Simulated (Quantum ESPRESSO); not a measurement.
# Monolayer T-SnSe2, strain -1 %: surface electronic structure, part 2 of 4

How far below the vacuum do the levels of monolayer T-SnSe2, strain -1 % lie, and where along the normal do they sit? Spin–orbit coupling is left out of the bands unless a step names it.

Quantum ESPRESSO 7.5; DFT, PBEsol, plane waves, ultrasoft GBRV pseudopotentials, scalar-relativistic.

So far: Starting point; Projected DOS and spectra.

## Step 3: Relaxing the atoms

System of this step: SnSe2. The cell holds 3 atoms: 2 Se and 1 Sn. Its edges and angles: a = 3.773 Å, b = 3.773 Å, c = 18.056 Å, α = 90.0°, β = 90.0°, γ = 120.0°. It derives from SnSe2. How the cell was made: sheets cut from a layered crystal; 1 sheet; biaxial strain (%): -1. Regions: L1, 1 atom (1 Se); L2, 1 atom (1 Sn); L3, 1 atom (1 Se). Vacuum lies along c.

Levels and vacuum steps follow bond lengths, so the atoms are relaxed first. A dispersion term is on.

Contents of relax.in:

```
&control
  calculation = 'relax'
  prefix = 'pes'
  outdir = './tmp'
  pseudo_dir = './pp'
  tprnfor = .true.
  nstep = 45
  forc_conv_thr = 0.00117
/
&system
  ibrav = 0
  nat = 3
  ntyp = 2
  ecutwfc = 40.0
  ecutrho = 200.0
  occupations = 'smearing'
  nbnd = 21
  smearing = 'fd'
  degauss = 0.00147
  vdw_corr = 'dft-d3'
  dftd3_version = 4
/
&electrons
  conv_thr = 1.8e-08
  mixing_beta = 0.3
  electron_maxstep = 120
  mixing_mode = 'local-TF'
/
&ions
/
ATOMIC_SPECIES
Se 78.9710 se_pbesol_v1.uspp.F.UPF
Sn 118.7100 sn_pbesol_v1.4.uspp.F.UPF
CELL_PARAMETERS angstrom
 3.772890000 0.000000000 0.000000000
 -1.886445000 3.267418586 0.000000000
 0.000000000 0.000000000 18.055728000
ATOMIC_POSITIONS crystal
Se 0.333333333 0.666666667 0.584619352
Sn 0.000000000 0.000000000 0.500000000
Se 0.666666667 0.333333333 0.415380648
K_POINTS automatic
6 6 1 0 0 0
```

The run is started by

```bash
> OMP_NUM_THREADS=1 mpirun -n 4 pw.x -nk 4 -in relax.in > relax.out
```

The log of the run:

```text
[banner, memory and clock lines left out]
Program PWSCF v.7.5 starts

          URL

     Message from routine setup:
     using ibrav=0 with symmetry is DISCOURAGED, use correct ibrav instead

     G-vector sticks info

     bravais-lattice index     =            0
     lattice parameter (alat)  =       7.1297  a.u.
     unit-cell volume          =    1502.0712 (a.u.)^3
     number of atoms/cell      =            3
     number of atomic types    =            2
     number of electrons       =        26.00
     number of Kohn-Sham states=           21
     kinetic-energy cutoff     =      40.0000  Ry
     charge density cutoff     =     200.0000  Ry
     scf convergence threshold =      1.8E-08
     mixing beta               =       0.3000
     number of iterations used =            8  local-TF  mixing
     energy convergence thresh.=      1.0E-04
     force convergence thresh. =      1.2E-03
     Exchange-correlation= SLA  PW   PSX  PSC
                           (   1   4  10   8   0   0   0)
     nstep                     =           45

     celldm(1)=   7.129729  celldm(2)=   0.000000  celldm(3)=   0.000000
     celldm(4)=   0.000000  celldm(5)=   0.000000  celldm(6)=   0.000000

     crystal axes: (cart. coord. in units of alat)
               a(1) = (   1.000000   0.000000   0.000000 )
               a(2) = (  -0.500000   0.866025   0.000000 )
               a(3) = (   0.000000   0.000000   4.785649 )

     reciprocal axes: (cart. coord. in units 2 pi/alat)
               b(1) = (  1.000000  0.577350 -0.000000 )
               b(2) = (  0.000000  1.154701  0.000000 )
               b(3) = (  0.000000 -0.000000  0.208958 )

     PseudoPot. # 1 for Se read from file:
     ./pp/se_pbesol_v1.uspp.F.UPF
     Pseudo is Ultrasoft + core correction, Zval =  6.0
     Generated by new atomic code, or converted to UPF format
     Using radial grid of  877 points,  6 beta functions with:
                l(1) =   0
                l(2) =   0
                l(3) =   1
                l(4) =   1
                l(5) =   2
                l(6) =   2
     Q(r) pseudized with  8 coefficients,  rinner =    1.300   1.300   1.300
                                                       1.300   1.300

     PseudoPot. # 2 for Sn read from file:
     ./pp/sn_pbesol_v1.4.uspp.F.UPF
     Pseudo is Ultrasoft + core correction, Zval = 14.0
     Generated by new atomic code, or converted to UPF format
     Using radial grid of  891 points,  6 beta functions with:
                l(1) =   0
                l(2) =   0
                l(3) =   1
                l(4) =   1
                l(5) =   2
                l(6) =   2
     Q(r) pseudized with  8 coefficients,  rinner =    1.350   1.350   1.350
                                                       1.350   1.350

     atomic species   valence    mass     pseudopotential
     Se                6.00    78.97100     Se( 1.00)
     Sn               14.00   118.71000     Sn( 1.00)

     12 Sym. Ops., with inversion, found

   Cartesian axes

     site n.     atom                  positions (alat units)
         1        Se     tau(   1) = (  -0.0000000   0.5773503   2.7977831  )
         2        Sn     tau(   2) = (   0.0000000   0.0000000   2.3928246  )
         3        Se     tau(   3) = (   0.5000000   0.2886751   1.9878661  )

     DFT-D3 Dispersion Correction (3-body terms):
       Reference C6 values for interpolation:

         atom   Coordination number   C6
         Se         0.000           427.35
         Se         0.990           427.57
         Se         1.981           421.05
         Sn         0.000          1255.14
         Sn         0.951          1084.09
         Sn         1.950          1010.83
         Sn         2.926           818.29
         Sn         3.912           672.20

       Values used:

         atom   Coordination number  R0_AB[au]  C6      C8
         Se         3.129            3.332    421.05  29958.36
         Sn         6.630            3.957    672.20  84369.06
         Se         3.129            3.332    421.05  29958.36

         Molecular C6 ( Ry / a.u.^6 ) =      4481.92

     number of k points=     7  Fermi-Dirac smearing, width (Ry)=  0.0015
                       cart. coord. in units 2pi/alat
        k(    1) = (   0.0000000   0.0000000   0.0000000), wk =   0.0555556
        k(    2) = (   0.0000000   0.1924501   0.0000000), wk =   0.3333333
        k(    3) = (   0.0000000   0.3849002   0.0000000), wk =   0.3333333
        k(    4) = (   0.0000000  -0.5773503   0.0000000), wk =   0.1666667
        k(    5) = (   0.1666667   0.2886751   0.0000000), wk =   0.3333333
        k(    6) = (   0.1666667   0.4811252   0.0000000), wk =   0.6666667
        k(    7) = (   0.3333333   0.5773503   0.0000000), wk =   0.1111111

     Dense  grid:    71643 G-vectors     FFT dimensions: (  36,  36, 160)

     Smooth grid:    51335 G-vectors     FFT dimensions: (  30,  30, 144)

     Initial potential from superposition of free atoms

     starting charge      24.9998, renormalised to      26.0000

     negative rho (up, down):  2.189E-04 0.000E+00
     Starting wfcs are   17 randomized atomic wfcs +    4 random wfcs

     per-process dynamical memory:    60.1 Mb

     Self-consistent Calculation

     iteration #  1     ecut=    40.00 Ry     beta= 0.30
     Davidson diagonalization with overlap
     ethr =  1.00E-02,  avg # of iterations =  9.6

     negative rho (up, down):  1.547E-04 0.000E+00

     total energy              =    -245.75051387 Ry
     estimated scf accuracy    <       0.47501470 Ry

     iteration #  2     ecut=    40.00 Ry     beta= 0.30
     Davidson diagonalization with overlap
     ethr =  1.83E-03,  avg # of iterations =  1.3

     negative rho (up, down):  2.832E-04 0.000E+00

     total energy              =    -245.55702536 Ry
     estimated scf accuracy    <       0.30773522 Ry

     iteration #  3     ecut=    40.00 Ry     beta= 0.30
     Davidson diagonalization with overlap
     ethr =  1.18E-03,  avg # of iterations =  2.6

     negative rho (up, down):  2.589E-04 0.000E+00

     total energy              =    -245.62968554 Ry
     estimated scf accuracy    <       0.00784344 Ry

     iteration #  4     ecut=    40.00 Ry     beta= 0.30
     Davidson diagonalization with overlap
     ethr =  3.02E-05,  avg # of iterations =  7.3

     negative rho (up, down):  5.835E-04 0.000E+00

     total energy              =    -245.62885433 Ry
     estimated scf accuracy    <       0.00364018 Ry

     iteration #  5     ecut=    40.00 Ry     beta= 0.30
     Davidson diagonalization with overlap
[...]
k = 0.1667 0.4811 0.0000 (  6418 PWs)   bands (ev):

[...]
k = 0.3333 0.5774 0.0000 (  6453 PWs)   bands (ev):

[...]
5.0809   6.5293   7.1296   7.1296   7.2071

     the Fermi energy is    -1.2502 ev

!    total energy              =    -245.63183755 Ry
[...]
smearing contrib. (-TS)   =      -0.00000000 Ry
     internal energy E=F+TS    =    -245.63183755 Ry

     The total energy is F=E-TS. E is the sum of the following terms:
     one-electron contribution =    -708.29307370 Ry
     hartree contribution      =     361.36706015 Ry
     xc contribution           =    -101.45055984 Ry
     ewald contribution        =     202.79063384 Ry
     DFT-D3 Dispersion         =      -0.04589800 Ry

     convergence has been achieved in   9 iterations

[...]
Forces acting on atoms (cartesian axes, Ry/au):

     atom    1 type  1   force =     0.00000000    0.00000000    0.00447208
     atom    2 type  2   force =     0.00000000   -0.00000000    0.00000000
     atom    3 type  1   force =     0.00000000    0.00000000   -0.00447208

     Total force =     0.006324     Total SCF correction =     0.000024
     Energy error            =      8.0E-04 Ry
     Gradient error          =      4.5E-03 Ry/Bohr

     number of scf cycles    =   4
     number of bfgs steps    =   3

     energy             old  =    -245.6310326456 Ry
     energy             new  =    -245.6318375516 Ry

     CASE: energy            _new < energy            _old

     new trust radius        =       0.0205506425 bohr
     new conv_thr            =       0.0000000007 Ry

ATOMIC_POSITIONS (crystal)
Se               0.3333333330        0.6666666670        0.5881331747
Sn               0.0000000000        0.0000000000        0.5000000000
Se               0.6666666670        0.3333333330        0.4118668253

     XML data file
     NEW-OLD atomic charge density approx. for the potential

[...]
per-process dynamical memory:    64.4 Mb

     Self-consistent Calculation

     iteration #  1     ecut=    40.00 Ry     beta= 0.30
[...]
Threshold (ethr) on eigenvalues was too large:
     Diagonalizing with lowered threshold

     Davidson diagonalization with overlap
     ethr =  5.26E-08,  avg # of iterations =  5.9

[...]
total energy              =    -245.63193416 Ry
     estimated scf accuracy    <       0.00001451 Ry

     iteration #  2     ecut=    40.00 Ry     beta= 0.30
     Davidson diagonalization with overlap
     ethr =  5.58E-08,  avg # of iterations =  1.0

     negative rho (up, down):  3.198E-04 0.000E+00

     total energy              =    -245.63193023 Ry
     estimated scf accuracy    <       0.00000881 Ry

     iteration #  3     ecut=    40.00 Ry     beta= 0.30
     Davidson diagonalization with overlap
     ethr =  3.39E-08,  avg # of iterations =  2.3

     negative rho (up, down):  3.151E-04 0.000E+00

     total energy              =    -245.63193137 Ry
     estimated scf accuracy    <       0.00000025 Ry

     iteration #  4     ecut=    40.00 Ry     beta= 0.30
     Davidson diagonalization with overlap
     ethr =  9.49E-10,  avg # of iterations =  5.9

     negative rho (up, down):  3.142E-04 0.000E+00

     total energy              =    -245.63193146 Ry
     estimated scf accuracy    <       0.00000008 Ry

     iteration #  5     ecut=    40.00 Ry     beta= 0.30
     Davidson diagonalization with overlap
     ethr =  3.26E-10,  avg # of iterations =  2.6

     negative rho (up, down):  3.207E-04 0.000E+00

     total energy              =    -245.63193145 Ry
     estimated scf accuracy    <       0.00000004 Ry

     iteration #  6     ecut=    40.00 Ry     beta= 0.30
     Davidson diagonalization with overlap
     ethr =  1.64E-10,  avg # of iterations =  2.0

     negative rho (up, down):  3.286E-04 0.000E+00

     total energy              =    -245.63193143 Ry
     estimated scf accuracy    <       0.00000002 Ry

     iteration #  7     ecut=    40.00 Ry     beta= 0.30
     Davidson diagonalization with overlap
     ethr =  6.69E-11,  avg # of iterations =  4.3

     negative rho (up, down):  3.354E-04 0.000E+00

     total energy              =    -245.63193143 Ry
     estimated scf accuracy    <          3.2E-09 Ry

     iteration #  8     ecut=    40.00 Ry     beta= 0.30
     Davidson diagonalization with overlap
     ethr =  1.23E-11,  avg # of iterations =  3.4

     negative rho (up, down):  3.406E-04 0.000E+00

     End of self-consistent calculation

          k = 0.0000 0.0000 0.0000 (  6411 PWs)   bands (ev):

[...]
3.0341   3.8366   4.0718   4.8818   6.2247

          k = 0.0000 0.1925 0.0000 (  6387 PWs)   bands (ev):

[...]
3.6068   4.2454   4.4301   5.3812   5.6719

          k = 0.0000 0.3849 0.0000 (  6412 PWs)   bands (ev):

[...]
4.1426   4.5778   5.2586   5.7752   6.3542

          k = 0.0000-0.5774 0.0000 (  6412 PWs)   bands (ev):

   -22.8100 -22.7254 -22.7245 -22.6747 -22.6697 -13.7677 -13.3388  -8.8079
    -6.2751  -4.1113  -3.9238  -2.4656  -1.9880  -0.8867   2.4058   3.6503
     3.8221   4.1712   6.9432   7.0191   7.2625

          k = 0.1667 0.2887 0.0000 (  6403 PWs)   bands (ev):

   -22.7795 -22.7373 -22.7107 -22.6976 -22.6809 -14.6143 -13.4993  -7.8621
    -4.8931  -4.5831  -3.1929  -2.6497  -2.1901   0.6485   3.0766   3.4642
     4.0163   4.9437   5.1238   5.6218   6.0113

          k = 0.1667 0.4811 0.0000 (  6418 PWs)   bands (ev):

   -22.7938 -22.7387 -22.7153 -22.6865 -22.6707 -13.8392 -13.2717  -8.6660
    -5.9097  -4.8231  -4.1961  -2.7766  -2.2589   0.0603   3.2488   3.6706
     4.2228   4.7654   6.2974   6.8208   7.2874

          k = 0.3333 0.5774 0.0000 (  6453 PWs)   bands (ev):

   -22.7681 -22.7681 -22.6979 -22.6979 -22.6731 -13.3566 -13.3566  -8.9198
    -5.4781  -5.4781  -5.1096  -2.5977  -2.5977   0.1819   3.5599   3.5599
     5.0429   6.5667   7.1531   7.1531   7.2214

     the Fermi energy is    -1.2445 ev

!    total energy              =    -245.63193143 Ry
     estimated scf accuracy    <          4.2E-10 Ry
     smearing contrib. (-TS)   =      -0.00000000 Ry
     internal energy E=F+TS    =    -245.63193143 Ry

     The total energy is F=E-TS. E is the sum of the following terms:
     one-electron contribution =    -706.40312421 Ry
     hartree contribution      =     360.43058245 Ry
     xc contribution           =    -101.43845534 Ry
     ewald contribution        =     201.82488638 Ry
     DFT-D3 Dispersion         =      -0.04582070 Ry

     convergence has been achieved in   8 iterations

     negative rho (up, down):  3.406E-04 0.000E+00

     Forces acting on atoms (cartesian axes, Ry/au):

     atom    1 type  1   force =     0.00000000    0.00000000    0.00010259
     atom    2 type  2   force =    -0.00000000    0.00000000    0.00000000
     atom    3 type  1   force =     0.00000000    0.00000000   -0.00010259

     Total force =     0.000145     Total SCF correction =     0.000029
     SCF correction compared to forces is large: reduce conv_thr to get better values
     Energy error            =      9.4E-05 Ry
     Gradient error          =      1.0E-04 Ry/Bohr

     bfgs converged in   5 scf cycles and   4 bfgs steps
     (criteria: energy <  1.0E-04 Ry, force <  1.2E-03 Ry/Bohr)

     End of BFGS Geometry Optimization

     Final energy             =    -245.6319314342 Ry

     File ./tmp/pes.bfgs deleted, as requested
Begin final coordinates

ATOMIC_POSITIONS (crystal)
Se               0.3333333330        0.6666666670        0.5881331747
Sn               0.0000000000        0.0000000000        0.5000000000
Se               0.6666666670        0.3333333330        0.4118668253
End final coordinates

     XML data file, charge density, pseudopotentials, collected wavefunctions

                                        0.00s GPU  (     453 calls)
```

Elapsed: 55 s, on 4 MPI ranks of Arm Neoverse V1, shared host.

Step by step:

```csv
step,energy less that of the first step (eV),largest force (eV/Å)
1,0.0000,0.6811
2,-0.0169,0.5265
3,-0.0306,0.3595
4,-0.0415,0.1150
5,-0.0428,0.0026
```

The atoms that moved most (Å):

```csv
atom,dx,dy,dz,length
Se3,0.000,0.000,-0.063,0.063
Se1,0.000,0.000,0.063,0.063
```

Final coordinates:

```
CELL_PARAMETERS angstrom
3.77289 0.00000 0.00000
-1.88645 3.26742 0.00000
0.00000 0.00000 18.05573
ATOMIC_POSITIONS crystal
Se 0.33333 0.66667 0.58813
Sn 0.00000 0.00000 0.50000
Se 0.66667 0.33333 0.41187
```

This step gave:

```yaml
free_energy: -3341.9927 eV
fermi_energy: -1.244 eV
gap_on_the_k_mesh: 0.7300 eV
```

The relaxation ends 14 meV an atom lower, with a largest force of 0.0026 eV/Å.

(Part 2 of 4 ends here.)

[Logs are printed without paths, hosts, clocks, repeated set-up lines and the standing remarks that a program may print on its own settings, such as how far it seeks lower states.]

[Hosts, paths, dates, database ids (printed as entryN), source tags and the programs' standing remarks are cut or masked in the printed files.]

[Maps of the electrostatic potential energy from the unnamed code leave out the sawtooth potential of an applied field or a dipole correction, so their vacuum need not be flat; work functions include it.]
